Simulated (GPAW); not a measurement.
# Energy-loss spectra of ZnSe (Stilleite) at finite momentum

What would EELS show for ZnSe (Stilleite) at finite q?

Calculated with GPAW 26.7.0; DFT, LDA, plane-wave PAW (GPAW data sets), scalar-relativistic, RPA, finite momentum transfer.

This is a report of a sequence of runs, with most program output left out.

## (1) The structure

The structure is cubic, space group F-43m (No. 216). The conventional cell has a = 5.668 Å, b = 5.668 Å, c = 5.668 Å, α = 90.00°, β = 90.00°, γ = 90.00°. Nearest to Se lie 4 Zn at 2.45 Å. Nearest to Zn lie 4 Se at 2.45 Å. Farther neighbours and most contacts between anions are not listed.

## (2) Ground state

First the ground state: is it a metal or has it a gap?

This step: DFT, LDA, plane-wave PAW (GPAW data sets), scalar-relativistic, ground state (GPAW 26.7.0).

gs.py

```python
from ase import Atoms
from ase.dft.bandgap import bandgap
from gpaw import GPAW, PW, FermiDirac

atoms = Atoms(['Se', 'Zn'],
              cell=[[0.000000000000, 2.833800000000, 2.833800000000],
                    [2.833800000000, 0.000000000000, 2.833800000000],
                    [2.833800000000, 2.833800000000, 0.000000000000]],
              scaled_positions=[[0.750000000000, 0.750000000000, 0.750000000000],
                                [0.000000000000, 0.000000000000, 0.000000000000]],
              pbc=[True, True, True])
atoms.calc = GPAW(mode=PW(500), xc='LDA', kpts={'size': (7, 7, 7), 'gamma': True},
                  occupations=FermiDirac(0.05), maxiter=150, txt='gs.txt')
print('energy (eV)', atoms.get_potential_energy())
print('Fermi level (eV)', atoms.calc.get_fermi_level())
print('valence electrons', atoms.calc.get_number_of_electrons())
print('gap (eV)', bandgap(atoms.calc, output=None)[0])
print('direct gap (eV)', bandgap(atoms.calc, direct=True, output=None)[0])
atoms.calc.write('gs.gpw')
```

Run with:

```console
$ OMP_NUM_THREADS=1 python gs.py
```

It took 7.9 s on 1 thread of Arm Neoverse V1, shared host; peak memory 0.13 GiB.

Numbers from this step:

* energy: -7.438 eV
* Fermi energy: 4.105 eV
* gap on the k-mesh: 1.044 eV
* direct gap on the mesh: 1.044 eV
* electrons: 18

There is a gap, 1.04 eV on this mesh (points off the mesh can give less).

## (3) Bands for the response

The response needs many more empty bands than the density does.

This step: DFT, LDA, plane-wave PAW (GPAW data sets), scalar-relativistic, bands at fixed density (GPAW 26.7.0).

nscf.py

```python
from ase.dft.bandgap import bandgap
from gpaw import GPAW, FermiDirac

calc = GPAW('gs.gpw').fixed_density(kpts={'size': (12, 12, 12), 'gamma': True}, nbands=39, convergence={'bands': 33},
                                    occupations=FermiDirac(0.001), txt='nscf.txt')
print('gap (eV)', bandgap(calc, output=None)[0])
print('direct gap (eV)', bandgap(calc, direct=True, output=None)[0])
print('top band over the Fermi level (eV)', min(calc.get_eigenvalues(kpt=k)[32] for k in range(len(calc.get_ibz_k_points()))) - calc.get_fermi_level())
calc.write('full.gpw', mode='all')
```

Run with:

```console
$ OMP_NUM_THREADS=1 python nscf.py
```

Elapsed: 2.7 min, on 1 thread; peak memory 0.21 GiB.

## (4) Loss at finite momentum

At finite momentum transfer the loss function −Im 1/ε shows plasmons and single-particle transitions.

This step: DFT, LDA, plane-wave PAW (GPAW data sets), scalar-relativistic, RPA, finite momentum transfer (GPAW 26.7.0).

eels.py

```python
import numpy as np
from gpaw.response.df import DielectricFunction

df = DielectricFunction('full.gpw', frequencies={'type': 'nonlinear', 'domega0': 0.03, 'omega2': 8},
                        ecut=50,
                        eta=0.1,
                        nbands=33,
                        txt='df.txt')
for i, q_c in enumerate([[0.0000000000, 0.0833333333, 0.0000000000], [0.0000000000, 0.2500000000, 0.0000000000], [0.0000000000, 0.5000000000, 0.0000000000]]):
    df.get_eels_spectrum(xc='RPA', q_c=np.array(q_c), filename=f'eels_{i}.csv')
```

Run with:

```console
$ OMP_NUM_THREADS=1 python eels.py
```

Wall time 51 s (1 thread); peak memory 0.25 GiB.

Read-outs, printed or worked out from the files:

- centre of weight of the strongest loss peak in the window: 16.40 eV

The loss function −Im 1/ε(q,E) has structure finer than the step of the table below, so its rows give means over 1 eV, whole bins alone (the curve runs from 0 to 29.7 eV). Peaks (eV: height): q = 0.16 Å⁻¹ 15.6: 2.14, 17.4: 2.09; q = 0.48 Å⁻¹ 15.3: 1.65, 17.5: 1.79; q = 0.96 Å⁻¹ 19.8: 1.14, 21.6: 1.24.

The momentum lies along (0.58, -0.58, 0.58); shown as far as the bands summed reach, 30 eV. Loss function −Im 1/ε(q,E) against energy loss; means over each step:

```
energy loss (eV)  q = 0.16 Å⁻¹  q = 0.48 Å⁻¹  q = 0.96 Å⁻¹
               1       0.00204        9.2e-4        5.4e-4
               2        0.0193       0.00274       0.00126
               3        0.0337       0.00976       0.00421
               4        0.0767        0.0360        0.0106
               5        0.0744        0.0791        0.0279
               6         0.138        0.1000        0.0585
               7         0.164         0.146        0.0843
               8         0.198         0.161         0.127
               9         0.272         0.239         0.188
              10         0.397         0.340         0.207
              11         0.489         0.440         0.255
              12         0.613         0.533         0.378
              13         0.814         0.728         0.563
              14          1.23          1.00         0.576
              15          1.86          1.40         0.567
              16          1.93          1.40         0.606
              17          1.70          1.50         0.808
              18          1.48          1.55          1.04
              19          1.19          1.32          1.03
              20          1.18          1.21          1.06
              21          1.09          1.19          1.09
              22         0.997          1.08          1.13
              23         0.779         0.882          1.13
              24         0.674         0.759         0.985
              25         0.667         0.756          1.01
              26         0.543         0.647         0.905
              27         0.507         0.560         0.800
              28         0.465         0.477         0.662
              29         0.442         0.440         0.554
```

## (5) Loss with ALDA

The adiabatic LDA kernel adds short-range exchange and correlation to the response; in crystals it binds no excitons.

This step: DFT, LDA, plane-wave PAW (GPAW data sets), scalar-relativistic, linear-response TDDFT with the ALDA kernel, finite momentum transfer (GPAW 26.7.0).

eels.py

```python
import numpy as np
from gpaw.response.df import DielectricFunction

df = DielectricFunction('full.gpw', frequencies={'type': 'nonlinear', 'domega0': 0.03, 'omega2': 8},
                        ecut=50,
                        eta=0.1,
                        nbands=33,
                        txt='df.txt')
for i, q_c in enumerate([[0.0000000000, 0.2500000000, 0.0000000000], [0.0000000000, 0.5000000000, 0.0000000000]]):
    df.get_eels_spectrum(xc='ALDA', q_c=np.array(q_c), filename=f'eels_{i}.csv')
```

Run with:

```console
$ OMP_NUM_THREADS=1 python eels.py
```

Elapsed: 34 s, on 1 thread; peak memory 0.45 GiB.

Numbers from this step:

| Property | Result |
| --- | --- |
| centre of weight of the strongest loss peak in the window | 17.84 eV |

The loss function −Im 1/ε(q,E) has structure finer than the step of the table below, so its rows give means over 1 eV, whole bins alone (the curve runs from 0 to 29.7 eV). Peaks (eV: height): q = 0.48 Å⁻¹ 15.3: 1.69, 17.5: 1.88; q = 0.96 Å⁻¹ 19.8: 1.22, 21.6: 1.37.

The momentum lies along (0.58, -0.58, 0.58); shown as far as the bands summed reach, 30 eV. Loss function −Im 1/ε(q,E) against energy loss; means over each step:

```
energy loss (eV)  q = 0.48 Å⁻¹  q = 0.96 Å⁻¹
               1        9.5e-4        6.0e-4
               2       0.00278       0.00141
               3       0.00982       0.00457
               4        0.0369        0.0117
               5        0.0829        0.0333
               6         0.106        0.0696
               7         0.152        0.0985
               8         0.164         0.150
               9         0.246         0.222
              10         0.351         0.246
              11         0.455         0.303
              12         0.551         0.438
              13         0.756         0.610
              14          1.04         0.621
              15          1.46         0.623
              16          1.41         0.654
              17          1.55         0.883
              18          1.62          1.11
              19          1.37          1.10
              20          1.26          1.14
              21          1.27          1.21
              22          1.14          1.23
              23         0.923          1.21
              24         0.810          1.06
              25         0.782          1.05
              26         0.648         0.916
              27         0.551         0.772
              28         0.467         0.626
              29         0.425         0.518
```

## (6) Summary of results

* centre of weight of the strongest loss peak in the window (loss at finite momentum, q = 0.16 per Å): 16.4 eV
* centre of weight of the strongest loss peak in the window (loss with ALDA, q = 0.48 per Å): 17.8 eV

At q = 0.16 Å⁻¹ the loss function has distinct maxima near 15.6 eV, 17.4 eV, 19.1 eV and 24.5 eV. Heights and fine structure depend on the k-mesh and the broadening typed. The window ends at 30 eV, and stronger loss can lie above it. Excitons are missing, and the LDA gap shifts the onset of loss.

[Machine, clock and banner lines and Python warnings are left out of the logs.]

[Logs are printed without paths, hosts, clocks, repeated set-up lines and the standing remarks that a program may print on its own settings, such as how far it seeks lower states.]

[Hosts, paths, dates, database ids (printed as entryN), source tags and the programs' standing remarks are cut or masked in the printed files.]
